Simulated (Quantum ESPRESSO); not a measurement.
# AlP (F-43m): a volume series of phonon spectra, part 3 of 8

Which modes of AlP drive its thermal expansion?

Measurements to reproduce:
- heat capacity C_P per formula unit 42 J/mol/K and bulk modulus 86 GPa near room temperature (given in “High-Throughput Prediction of Finite-Temperature Properties using the Quasi-Harmonic Approximation”, 2016, arXiv:1603.06924)

Quantum ESPRESSO 7.5; DFT PBE, scalar-relativistic, plane waves, GBRV ultrasoft pseudopotentials.

So far. Step 2 (A first coarse run): The start is under 2.7 GPa at this level and looks like an insulator or semiconductor on this mesh. Step 3 (Finding the static equilibrium): After the last step pw.x solved the final cell once more on a basis chosen for it, which moves the energy without moving the atoms.

The database entry behind the starting cell differs from later determinations by our own check (0.1 to 0.3 % short, probably kX units), so it need not match the best structure at ambient conditions.

## Step 4: Ground state at this cell

A tight ground state at this cell gives the energy of this member; its pressure is the stress at this cutoff, which can carry an offset from the finite basis.

Contents of scf.in:

```
 &control
    calculation='scf',
    prefix='x',
    outdir='./tmp',
    pseudo_dir='./pseudo',
    tprnfor=.true.,
    tstress=.true.,
 /
 &system
    ibrav=0,
    nat=2,
    ntyp=2,
    ecutwfc=40.0,
    ecutrho=240.0,
    occupations='fixed',
    nbnd=6,
 /
 &electrons
    conv_thr=1.0d-12,
    mixing_beta=0.7,
    electron_maxstep=100,
 /
ATOMIC_SPECIES
 Al     26.9815  Al.upf
 P      30.9738  P.upf
CELL_PARAMETERS angstrom
     0.000000000    2.752708779    2.752708779
     2.752708779    0.000000000    2.752708779
     2.752708779    2.752708779    0.000000000
ATOMIC_POSITIONS crystal
 Al     0.000000000   0.000000000   0.000000000
 P      0.250000000   0.250000000   0.250000000
K_POINTS automatic
 8 8 8 0 0 0
```

Launch:

```
OMP_NUM_THREADS=1 mpirun -n 8 pw.x -nk 8 -in scf.in > scf.out
```

The program printed:

```text
[banner, memory and clock lines left out]
Program PWSCF v.7.5

     Message from routine setup:
     using ibrav=0 with symmetry is DISCOURAGED, use correct ibrav instead

     G-vector sticks info

     bravais-lattice index     =            0
     lattice parameter (alat)  =       7.3565  a.u.
     unit-cell volume          =     281.5188 (a.u.)^3
     number of atoms/cell      =            2
     number of atomic types    =            2
     number of electrons       =         8.00
     number of Kohn-Sham states=            6
     kinetic-energy cutoff     =      40.0000  Ry
     charge density cutoff     =     240.0000  Ry
     scf convergence threshold =      1.0E-12
     mixing beta               =       0.7000
     number of iterations used =            8  plain     mixing
     Exchange-correlation=  SLA  PW   PBX  PBC
                           (   1   4   3   4   0   0   0)

     celldm(1)=   7.356549  celldm(2)=   0.000000  celldm(3)=   0.000000
     celldm(4)=   0.000000  celldm(5)=   0.000000  celldm(6)=   0.000000

     crystal axes: (cart. coord. in units of alat)
               a(1) = (   0.000000   0.707107   0.707107 )
               a(2) = (   0.707107   0.000000   0.707107 )
               a(3) = (   0.707107   0.707107   0.000000 )

     reciprocal axes: (cart. coord. in units 2 pi/alat)
               b(1) = ( -0.707107  0.707107  0.707107 )
               b(2) = (  0.707107 -0.707107  0.707107 )
               b(3) = (  0.707107  0.707107 -0.707107 )

     PseudoPot. # 1 for Al read from file:
     ./pseudo/Al.upf
     Pseudo is Ultrasoft + core correction, Zval =  3.0
     Using radial grid of  893 points,  3 beta functions with:
                l(1) =   0
                l(2) =   1
                l(3) =   2
     Q(r) pseudized with  8 coefficients,  rinner =    0.900   0.900   0.900
                                                       0.900   0.900

     PseudoPot. # 2 for P  read from file:
     ./pseudo/P.upf
     Pseudo is Ultrasoft + core correction, Zval =  5.0
     Using radial grid of  903 points,  6 beta functions with:
                l(1) =   0
                l(2) =   0
                l(3) =   1
                l(4) =   1
                l(5) =   2
                l(6) =   2
     Q(r) pseudized with  8 coefficients,  rinner =    1.300   1.300   1.300
                                                       1.300   1.300

     atomic species   valence    mass     pseudopotential
     Al                3.00    26.98150     Al( 1.00)
     P                 5.00    30.97380     P ( 1.00)

     24 Sym. Ops. (no inversion) found

   Cartesian axes

     site n.     atom                  positions (alat units)
         1        Al     tau(   1) = (   0.0000000   0.0000000   0.0000000  )
         2        P      tau(   2) = (   0.3535534   0.3535534   0.3535534  )

     number of k points=    29
                       cart. coord. in units 2pi/alat
        k(    1) = (   0.0000000   0.0000000   0.0000000), wk =   0.0039062
        k(    2) = (   0.0883883   0.0883883  -0.0883883), wk =   0.0312500
        k(    3) = (   0.1767767   0.1767767  -0.1767767), wk =   0.0312500
        k(    4) = (   0.2651650   0.2651650  -0.2651650), wk =   0.0312500
        k(    5) = (  -0.3535534  -0.3535534   0.3535534), wk =   0.0156250
        k(    6) = (   0.1767767   0.0000000   0.0000000), wk =   0.0234375
        k(    7) = (   0.2651650   0.0883883  -0.0883883), wk =   0.0937500
        k(    8) = (   0.3535534   0.1767767  -0.1767767), wk =   0.0937500
        k(    9) = (  -0.2651650  -0.4419417   0.4419417), wk =   0.0937500
        k(   10) = (  -0.1767767  -0.3535534   0.3535534), wk =   0.0937500
        k(   11) = (  -0.0883883  -0.2651650   0.2651650), wk =   0.0937500
        k(   12) = (   0.0000000  -0.1767767   0.1767767), wk =   0.0468750
        k(   13) = (   0.3535534   0.0000000   0.0000000), wk =   0.0234375
        k(   14) = (   0.4419417   0.0883883  -0.0883883), wk =   0.0937500
        k(   15) = (  -0.1767767  -0.5303301   0.5303301), wk =   0.0937500
        k(   16) = (  -0.0883883  -0.4419417   0.4419417), wk =   0.0937500
[...]
k(   22) = (   0.3535534   0.1767767   0.0000000), wk =   0.0937500
        k(   23) = (  -0.2651650  -0.4419417   0.6187184), wk =   0.1875000
        k(   24) = (  -0.1767767  -0.3535534   0.5303301), wk =   0.0937500
        k(   25) = (  -0.1767767  -0.5303301   0.7071068), wk =   0.0937500
        k(   26) = (  -0.0883883  -0.4419417   0.6187184), wk =   0.1875000
        k(   27) = (   0.0000000  -0.3535534   0.5303301), wk =   0.0937500
        k(   28) = (  -0.7071068   0.1767767  -0.0000000), wk =   0.0468750
        k(   29) = (  -0.7071068   0.3535534   0.0000000), wk =   0.0234375

     Dense  grid:    17573 G-vectors     FFT dimensions: (  40,  40,  40)

     Smooth grid:     9577 G-vectors     FFT dimensions: (  30,  30,  30)

     Initial potential from superposition of free atoms

     starting charge       7.9974, renormalised to       8.0000
     Starting wfcs are    8 randomized atomic wfcs

     per-process dynamical memory:    19.9 Mb

     Self-consistent Calculation

     iteration #  1     ecut=    40.00 Ry     beta= 0.70
     Davidson diagonalization with overlap
     ethr =  1.00E-02,  avg # of iterations =  3.4

     total energy              =     -22.29626903 Ry
     estimated scf accuracy    <       0.09095500 Ry

     iteration #  2     ecut=    40.00 Ry     beta= 0.70
     Davidson diagonalization with overlap
     ethr =  1.14E-03,  avg # of iterations =  2.1

     total energy              =     -22.31548209 Ry
     estimated scf accuracy    <       0.01411835 Ry

     iteration #  3     ecut=    40.00 Ry     beta= 0.70
     Davidson diagonalization with overlap
     ethr =  1.76E-04,  avg # of iterations =  2.6

     total energy              =     -22.31770814 Ry
     estimated scf accuracy    <       0.00054845 Ry

     iteration #  4     ecut=    40.00 Ry     beta= 0.70
     Davidson diagonalization with overlap
     ethr =  6.86E-06,  avg # of iterations =  4.7

     total energy              =     -22.31775745 Ry
     estimated scf accuracy    <       0.00005726 Ry

     iteration #  5     ecut=    40.00 Ry     beta= 0.70
     Davidson diagonalization with overlap
     ethr =  7.16E-07,  avg # of iterations =  4.8

     total energy              =     -22.31778176 Ry
     estimated scf accuracy    <       0.00000046 Ry

     iteration #  6     ecut=    40.00 Ry     beta= 0.70
     Davidson diagonalization with overlap
     ethr =  5.79E-09,  avg # of iterations =  6.3

     total energy              =     -22.31778549 Ry
     estimated scf accuracy    <       0.00000002 Ry

     iteration #  7     ecut=    40.00 Ry     beta= 0.70
     Davidson diagonalization with overlap
     ethr =  2.00E-10,  avg # of iterations =  3.6

     total energy              =     -22.31778550 Ry
     estimated scf accuracy    <          3.1E-09 Ry

     iteration #  8     ecut=    40.00 Ry     beta= 0.70
     Davidson diagonalization with overlap
     ethr =  3.92E-11,  avg # of iterations =  2.4

     total energy              =     -22.31778550 Ry
     estimated scf accuracy    <          4.9E-11 Ry

     iteration #  9     ecut=    40.00 Ry     beta= 0.70
     Davidson diagonalization with overlap
     ethr =  6.19E-13,  avg # of iterations =  4.9

     total energy              =     -22.31778550 Ry
     estimated scf accuracy    <          1.6E-12 Ry

     iteration # 10     ecut=    40.00 Ry     beta= 0.70
     Davidson diagonalization with overlap
     ethr =  1.00E-13,  avg # of iterations =  1.5

     End of self-consistent calculation

          k = 0.0000 0.0000 0.0000 (  1243 PWs)   bands (ev):

    -6.6087   4.7791   4.7791   4.7791   7.8414   9.2842

          k = 0.0884 0.0884-0.0884 (  1215 PWs)   bands (ev):

    -6.4409   3.5579   4.6323   4.6323   8.3146   9.5616

          k = 0.1768 0.1768-0.1768 (  1203 PWs)   bands (ev):

    -5.9694   1.6378   4.3401   4.3401   7.9811   9.8756

          k = 0.2652 0.2652-0.2652 (  1191 PWs)   bands (ev):

    -5.3390   0.0311   4.1058   4.1058   7.6138   9.7153

          k =-0.3536-0.3536 0.3536 (  1194 PWs)   bands (ev):

    -4.9846  -0.6608   4.0206   4.0206   7.4802   9.5830

          k = 0.1768 0.0000 0.0000 (  1219 PWs)   bands (ev):

    -6.3846   3.6552   4.3163   4.3163   8.6771   8.9586

          k = 0.2652 0.0884-0.0884 (  1208 PWs)   bands (ev):

    -6.0120   2.1777   3.9534   4.0159   8.4478   9.4117

          k = 0.3536 0.1768-0.1768 (  1205 PWs)   bands (ev):

    -5.4187   0.5533   3.5778   3.7452   8.2139   9.6044

          k =-0.2652-0.4419 0.4419 (  1198 PWs)   bands (ev):

    -4.9186  -0.4581   3.2142   3.7595   8.1098   9.4375

          k =-0.1768-0.3536 0.3536 (  1199 PWs)   bands (ev):

    -5.0431  -0.2249   3.0697   3.9825   8.2544   9.5544

          k =-0.0884-0.2652 0.2652 (  1205 PWs)   bands (ev):

    -5.6326   1.0602   3.2209   4.3325   8.5974   9.8636

          k = 0.0000-0.1768 0.1768 (  1217 PWs)   bands (ev):

    -6.1704   2.6014   3.7911   4.6320   8.8574   9.4373

          k = 0.3536 0.0000 0.0000 (  1198 PWs)   bands (ev):

    -5.7493   1.8944   3.5132   3.5132   7.6265   8.8253

          k = 0.4419 0.0884-0.0884 (  1208 PWs)   bands (ev):

    -5.2471   0.8360   2.9207   3.2532   7.5368   8.7403

          k =-0.1768-0.5303 0.5303 (  1197 PWs)   bands (ev):

    -4.7282  -0.0639   2.1688   3.2545   7.5773  10.0257

          k =-0.0884-0.4419 0.4419 (  1194 PWs)   bands (ev):

    -4.6475  -0.1629   1.7489   3.5134   7.8959  10.8264

          k = 0.0000-0.3536 0.3536 (  1203 PWs)   bands (ev):

[...]
k = 0.5303-0.0000 0.0000 (  1206 PWs)   bands (ev):

[...]
k =-0.0884-0.6187 0.6187 (  1205 PWs)   bands (ev):

[...]
k = 0.0000-0.5303 0.5303 (  1202 PWs)   bands (ev):

[...]
k =-0.7071 0.0000 0.0000 (  1186 PWs)   bands (ev):

[...]
k = 0.3536 0.1768 0.0000 (  1210 PWs)   bands (ev):

[...]
k =-0.2652-0.4419 0.6187 (  1204 PWs)   bands (ev):

[...]
k =-0.1768-0.3536 0.5303 (  1198 PWs)   bands (ev):

[...]
k =-0.1768-0.5303 0.7071 (  1210 PWs)   bands (ev):

    -4.7722   0.2158   2.3260   2.8295   7.7878   8.6571

          k =-0.0884-0.4419 0.6187 (  1195 PWs)   bands (ev):

    -4.4316  -0.1232   1.6667   2.6663   8.1709   9.9675

          k = 0.0000-0.3536 0.5303 (  1195 PWs)   bands (ev):

    -4.5505   0.0075   1.5184   2.9829   8.6189  10.3418

          k =-0.7071 0.1768-0.0000 (  1196 PWs)   bands (ev):

    -4.3217  -0.3076   2.1857   2.3276   7.4589   8.3353

          k =-0.7071 0.3536 0.0000 (  1216 PWs)   bands (ev):

    -4.2981  -0.0986   1.6885   2.0280   9.1067  10.5612

     highest occupied, lowest unoccupied level (ev):     4.7791    6.4091

!    total energy              =     -22.31778550 Ry
     estimated scf accuracy    <          3.0E-14 Ry

     The total energy is the sum of the following terms:
     one-electron contribution =       3.31179775 Ry
     hartree contribution      =       1.88896672 Ry
     xc contribution           =     -10.22250656 Ry
     ewald contribution        =     -17.29604341 Ry

     convergence has been achieved in  10 iterations

     Forces acting on atoms (cartesian axes, Ry/au):

     atom    1 type  1   force =     0.00000000    0.00000000    0.00000000
     atom    2 type  2   force =    -0.00000000   -0.00000000    0.00000000

     Total force =     0.000000     Total SCF correction =     0.000000

     Computing stress (Cartesian axis) and pressure

          total   stress  (Ry/bohr**3)                   (kbar)     P=        0.04
   0.00000024   0.00000000   0.00000000            0.04        0.00        0.00
   0.00000000   0.00000024   0.00000000            0.00        0.04        0.00
   0.00000000   0.00000000   0.00000024            0.00        0.00        0.04

     XML data file, charge density, pseudopotentials, collected wavefunctions
```

It took 1.9 s on 8 MPI ranks of Arm Neoverse V2, shared host; 14 s of CPU time.

On a basis chosen for the relaxed cell the pressure is 0.004 GPa, small enough for phonons.

[end of part 3 of 8]

[Logs are printed without paths, hosts, clocks, repeated set-up lines and the standing remarks that a program may print on its own settings, such as how far it seeks lower states.]

[Hosts, paths, dates, database ids (printed as entryN), source tags and the programs' standing remarks are cut or masked in the printed files.]

[A step with changed settings may run another functional than the one named; its input shows which.]

[Of the runs on displaced cells, only some may be shown.]
